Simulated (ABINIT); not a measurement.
HgS (Cinnabar), treated twice.

```cif
data_structure
_symmetry_space_group_name_H-M 'P 1'
_symmetry_Int_Tables_number 1
_cell_length_a 4.1450
_cell_length_b 4.1450
_cell_length_c 9.4960
_cell_angle_alpha 90.000
_cell_angle_beta 90.000
_cell_angle_gamma 120.000
_cell_volume 141.29
loop_
_atom_site_label
_atom_site_type_symbol
_atom_site_fract_x
_atom_site_fract_y
_atom_site_fract_z
_atom_site_occupancy
Hg1 Hg 0.71980 0.00000 0.66667 1
Hg2 Hg 0.00000 0.71980 0.33333 1
Hg3 Hg 0.28020 0.28020 0.00000 1
S4 S 0.48890 0.00000 0.16667 1
S5 S 0.00000 0.48890 0.83333 1
S6 S 0.51110 0.51110 0.50000 1
```

The cell and positions come from the Crystallography Open Database and are kept as given unless a step says otherwise. Spin-orbit coupling is left out unless a run names it.

The first (ABINIT, G0W0 on PBE, norm-conserving files, 3×3×2 mesh, 145 bands, screening to 108.8 eV, Godby-Needs plasmon pole) moved the gap on the mesh from 1.44 eV to 2.29 eV.

What gap does the second give (ABINIT, QSGW on PBE, norm-conserving files, 3×3×2 mesh, 145 bands, screening to 108.8 eV, Godby-Needs plasmon pole, carried to self-consistency)?

2.60 eV, that is +0.31 eV from the first. Updating levels and orbitals weakens the screening, and without vertex terms the gap overshoots.

The 3×3×2 mesh is coarse for this cell, which bears on the long-range parts of exchange and screening.

In the updated screening the q = 0 part is built from Kohn-Sham bands under a rigid shift, the other q from the quasiparticle levels.

Measured cost of this study's runs, whether or not they are used above (ABINIT, PBE, HgS, 6 atoms, cutoff 29 Ha), all on 16 MPI ranks of Arm Neoverse N1, shared host:

| run | k-mesh | bands | screening cutoff | frequencies | runs | wall time |
| --- | --- | --- | --- | --- | --- | --- |
| SCF | 6×6×2 | – | – | – | 1 | 39 s |
| states at fixed density | 3×3×2 | 159 | – | – | 1 | 88 s |
| screening | 3×3×2 | 145 | 4 Ha | plasmon pole | 1 | 67 s |
| G0W0 self-energy | 3×3×2 | 145 | 4 Ha | plasmon pole | 1 | 9.1 s |
| QSGW self-energy, one cycle | 3×3×2 | 145 | 4 Ha | plasmon pole | 5 | 4.7 to 5.3 min each |
| screening, one cycle | 3×3×2 | 145 | 4 Ha | plasmon pole | 8 | 30 to 40 s each |

Each time is that of one step. Some steps read the files of earlier runs, which need not all be listed here.

[Paths, hosts, dates, memory and timing lines, banners, echoed tables and standing remarks are left out of the program output.]

[Logs are printed without paths, hosts, clocks, repeated set-up lines and the standing remarks that a program may print on its own settings, such as how far it seeks lower states.]

[Runs of the session that timed out or met a known fault of the program may be left out.]

[Hosts, paths, dates, database ids (printed as entryN), source tags and the programs' standing remarks are cut or masked in the printed files.]

[G0W0 gaps are taken among the corrected bands and points alone; a level outside them can change the order at an edge.]

[Where the unnamed code stands beside ABINIT at settings called matched, ABINIT's density can come from a denser mesh and the files from another edition; pairs whose starting gaps differed by over 0.03 eV were left out, so agreement reads better than it is.]
